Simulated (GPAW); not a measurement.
## Magnetic state of EuCo2P2 from several starts

Does EuCo2P2 prefer parallel or opposed moments, or none?

Calculated with GPAW 26.7.0; PBE with U = 6 eV on Eu f; plane waves with GPAW's PAW setups, scalar-relativistic.

**Measured values to reproduce.**

“EuCo2P2: A Model Molecular-Field Helical Heisenberg Antiferromagnet” (2016, arxiv:1607.00247) quotes from earlier work for EuCo2P2, ThCr2Si2-type tetragonal (single crystal, earlier study, 15 K): moment (ordered moment per Eu) 6.9 ± 0.1 μB [measured at 15 K, not extrapolated to zero temperature].

Report form: the programs' logs are mostly left out.

### 1. The starting structure

The structure is tetragonal, space group I4/mmm (No. 139). The conventional cell has a = 3.782 Å, b = 3.782 Å, c = 10.870 Å, α = 90.00°, β = 90.00°, γ = 90.00°. Eu has 8 P at 3.12 Å and 8 Co at 3.31 Å nearest. Nearest to Co lie 4 P at 2.19 Å and 4 Co at 2.67 Å and 4 Eu at 3.31 Å. Nearest to P lie 4 Co at 2.19 Å and 4 Eu at 3.12 Å. Farther neighbours are not listed.

Structure file:

```cif
data_structure
_symmetry_space_group_name_H-M 'P 1'
_symmetry_Int_Tables_number 1
_cell_length_a 6.0571
_cell_length_b 6.0571
_cell_length_c 6.0571
_cell_angle_alpha 143.622
_cell_angle_beta 143.622
_cell_angle_gamma 52.393
_cell_volume 77.72
loop_
_atom_site_label
_atom_site_type_symbol
_atom_site_fract_x
_atom_site_fract_y
_atom_site_fract_z
_atom_site_occupancy
Eu1 Eu 0.00000 0.00000 0.00000 1
Co2 Co 0.75000 0.25000 0.50000 1
Co3 Co 0.25000 0.75000 0.50000 1
P4 P 0.64790 0.64790 0.00000 1
P5 P 0.35210 0.35210 0.00000 1
```

The cell comes from a database of computed structures and need not be the stable phase.

### 2. Start 1: ferro +++

The parallel start comes first: it fits the smallest cell, keeps the most symmetry and shows whether parallel moments form. A Hubbard term is added for the open shell, at a value in common use.

order1.py

```python
import json
import numpy as np
from ase import Atoms
from ase.parallel import paropen, parprint
from gpaw import GPAW

atoms = Atoms(['Eu', 'Co', 'Co', 'P', 'P'],
    cell=[[-1.89075679, 1.89075679, 5.43495557],
         [1.89075679, -1.89075679, 5.43495557],
         [1.89075679, 1.89075679, -5.43495557]],
    scaled_positions=[[0.0, 0.0, 0.0],
         [0.75, 0.25, 0.5],
         [0.25, 0.75, 0.5],
         [0.64789882, 0.64789882, 0.0],
         [0.35210118, 0.35210118, 0.0]],
    pbc=True,
    magmoms=[7.0, 2.0, 2.0, 0.0, 0.0])
atoms.calc = GPAW(mode={'name': 'pw', 'ecut': 700},
    xc='PBE',
    kpts={'size': (12, 12, 12), 'gamma': True},
    occupations={'name': 'fermi-dirac', 'width': 0.1},
    convergence={'density': 1e-05, 'energy': 1e-05},
    maxiter=200,
    setups={'Eu': ':f,6.0'},
    symmetry={'tolerance': 1e-4},
    txt='order1.txt')
e = atoms.get_potential_energy(force_consistent=True)
res = {'free_energy': e, 'energy_sigma0': atoms.get_potential_energy(), 'fermi_energy': atoms.calc.get_fermi_level()}
res['moments'] = atoms.get_magnetic_moments().tolist()
res['total'] = atoms.get_magnetic_moment()
parprint('site moments (muB):', np.round(res['moments'], 3))
parprint(f"total moment: {res['total']:.3f} muB")
parprint(f'free energy: {e:.6f} eV')
atoms.calc.write('order1.gpw')
with paropen('results.json', 'w') as f:
    json.dump(res, f)
```

Launch:

```sh
OMP_NUM_THREADS=1 mpirun -n 8 gpaw python order1.py > order1.log
```

Run time: 4.8 min. Hardware: 8 MPI ranks of Arm Neoverse V2, shared host; peak memory 3.7 GiB.

The program warns that the cell vectors are strongly skewed. A reduced cell would be the safer input.

Spin moment in the augmentation sphere by atom:

```tsv
atom	spin moment in the augmentation sphere (μB)
Eu1	6.75
Co2	0.43
Co3	0.43
P4	-0.01
P5	-0.01
```

Numbers from this step:

```yaml
magnetization: 7.946 μB
final_state: ferromagnetic
```

After 17 cycles the largest moment stands at 6.75 μB.

### 3. Start 2: antiferro q=(0,1/2,0) +-+--+

Reversing part of the moments tests the sign of the couplings between them.

The cell is doubled to 10 atoms to hold this order. Its mesh is chosen so that both cells sample the same points.

order2.py

```python
import json
import numpy as np
from ase import Atoms
from ase.parallel import paropen, parprint
from gpaw import GPAW

atoms = Atoms(['Eu', 'Eu', 'Co', 'Co', 'Co', 'Co', 'P', 'P', 'P', 'P'],
    cell=[[-1.89075679, 1.89075679, 5.43495557],
         [3.78151357, -3.78151357, 10.86991114],
         [1.89075679, 1.89075679, -5.43495557]],
    scaled_positions=[[0.0, 0.0, 0.0],
         [0.0, 0.5, 0.0],
         [0.75, 0.125, 0.5],
         [0.75, 0.625, 0.5],
         [0.25, 0.375, 0.5],
         [0.25, 0.875, 0.5],
         [0.64789882, 0.32394941, 0.0],
         [0.64789882, 0.82394941, 0.0],
         [0.35210118, 0.17605059, 0.0],
         [0.35210118, 0.67605059, 0.0]],
    pbc=True,
    magmoms=[7.0, -7.0, 2.0, -2.0, -2.0, 2.0, 0.0, 0.0, 0.0, 0.0])
atoms.calc = GPAW(mode={'name': 'pw', 'ecut': 700},
    xc='PBE',
    kpts={'size': (12, 6, 12), 'gamma': True},
    occupations={'name': 'fermi-dirac', 'width': 0.1},
    convergence={'density': 1e-05, 'energy': 1e-05},
    maxiter=200,
    setups={'Eu': ':f,6.0'},
    symmetry={'tolerance': 1e-4},
    txt='order2.txt')
e = atoms.get_potential_energy(force_consistent=True)
res = {'free_energy': e, 'energy_sigma0': atoms.get_potential_energy(), 'fermi_energy': atoms.calc.get_fermi_level()}
res['moments'] = atoms.get_magnetic_moments().tolist()
res['total'] = atoms.get_magnetic_moment()
parprint('site moments (muB):', np.round(res['moments'], 3))
parprint(f"total moment: {res['total']:.3f} muB")
parprint(f'free energy: {e:.6f} eV')
atoms.calc.write('order2.gpw')
with paropen('results.json', 'w') as f:
    json.dump(res, f)
```

Launch:

```sh
OMP_NUM_THREADS=1 mpirun -n 8 gpaw python order2.py > order2.log
```

Elapsed: 39 min, on 8 MPI ranks; peak memory 10 GiB.

The run was cut off at its time limit.

The skewed cell forces a large grid; a reduced cell would run far faster.

### 4. Start 3: no spin polarisation

A run without seeds gives the energy of the state without moments.

nospin.py

```python
import json
import numpy as np
from ase import Atoms
from ase.parallel import paropen, parprint
from gpaw import GPAW

atoms = Atoms(['Eu', 'Co', 'Co', 'P', 'P'],
    cell=[[-1.89075679, 1.89075679, 5.43495557],
         [1.89075679, -1.89075679, 5.43495557],
         [1.89075679, 1.89075679, -5.43495557]],
    scaled_positions=[[0.0, 0.0, 0.0],
         [0.75, 0.25, 0.5],
         [0.25, 0.75, 0.5],
         [0.64789882, 0.64789882, 0.0],
         [0.35210118, 0.35210118, 0.0]],
    pbc=True)
atoms.calc = GPAW(mode={'name': 'pw', 'ecut': 700},
    xc='PBE',
    kpts={'size': (12, 12, 12), 'gamma': True},
    occupations={'name': 'fermi-dirac', 'width': 0.1},
    convergence={'density': 1e-05, 'energy': 1e-05},
    maxiter=200,
    setups={'Eu': ':f,6.0'},
    symmetry={'tolerance': 1e-4},
    txt='nospin.txt')
e = atoms.get_potential_energy(force_consistent=True)
res = {'free_energy': e, 'energy_sigma0': atoms.get_potential_energy(), 'fermi_energy': atoms.calc.get_fermi_level()}
parprint(f'free energy: {e:.6f} eV')
atoms.calc.write('nospin.gpw')
with paropen('results.json', 'w') as f:
    json.dump(res, f)
```

Launch:

```sh
OMP_NUM_THREADS=1 mpirun -n 8 gpaw python nospin.py > nospin.log
```

It took 7.6 min on 8 MPI ranks; peak memory 3.1 GiB; 60 min of CPU time.

Numbers from this step:

```yaml
final_state: non-magnetic (no spin polarisation)
```

It lies 3805 meV a seeded atom over the first start.

### 5. Energies of the orders

These are free energies at a smearing of 0.1 eV, so its entropy term is in the differences. They are divided by the number of seeded atoms, so that cells of unlike size compare. Wavevectors q in the names are fractions of the reciprocal vectors of the first run's cell.

Orders:

```tsv
start	final state	typed order kept	energy over the lowest (meV a seeded atom)	largest site moment (μB)	net moment (μB a primitive cell)	mesh matched	CPU time (s)
ferro +++	ferromagnetic	yes	0	6.755	7.946	yes	2307
no spin polarisation	non-magnetic	-	3805	0	0	yes	3630
```

### 6. Results

| Quantity | Value |
| --- | --- |
| lower run | with moments |
| largest site moment | 6.75 μB |
| next state | non-magnetic, 3805 meV a seeded atom higher |
| run without spin seeds, over the lowest | 3805 meV a seeded atom |

No opposed order could be compared. The parallel start holds moments up to 6.75 μB. 1 start gave no converged result and is missing from the ranking; where cut off, the energy had nearly settled, +18.3 meV a seeded atom from the lowest. Under a U a spinless open shell is left with part-filled orbitals, which the U penalises, so its energy is no clean measure of what the moments gain. No antiferromagnetic order was obtained, so the session says nothing on how the moments order. Computed site moments are spin alone, inside the augmentation sphere; measured ones also hold the orbital part and what lies outside the sphere, and fluctuations can lower them. The f shell is half filled, so the spin-only picture is fair.

Computed beside measured:

```
        quantity  measured  PBE with U = 6 eV on Eu f
moment (Eu) (μB)       6.9              6.75 (-2.1 %)
```

Measured values from arxiv:1607.00247 (2016).

How well it matches: The moment is off by -2.1 %. No cell relaxation is part of this session.

[Logs and program files are shortened in this print: banners, set-up blocks, solver, clock and traceback lines can be left out without a mark of their own.]

[Logs are printed without paths, hosts, clocks, repeated set-up lines and the standing remarks that a program may print on its own settings, such as how far it seeks lower states.]

[Hosts, paths, dates, database ids (printed as entryN), source tags and the programs' standing remarks are cut or masked in the printed files.]

[Where a cell is said to come from a database of computed structures, the database is the Materials Project.]
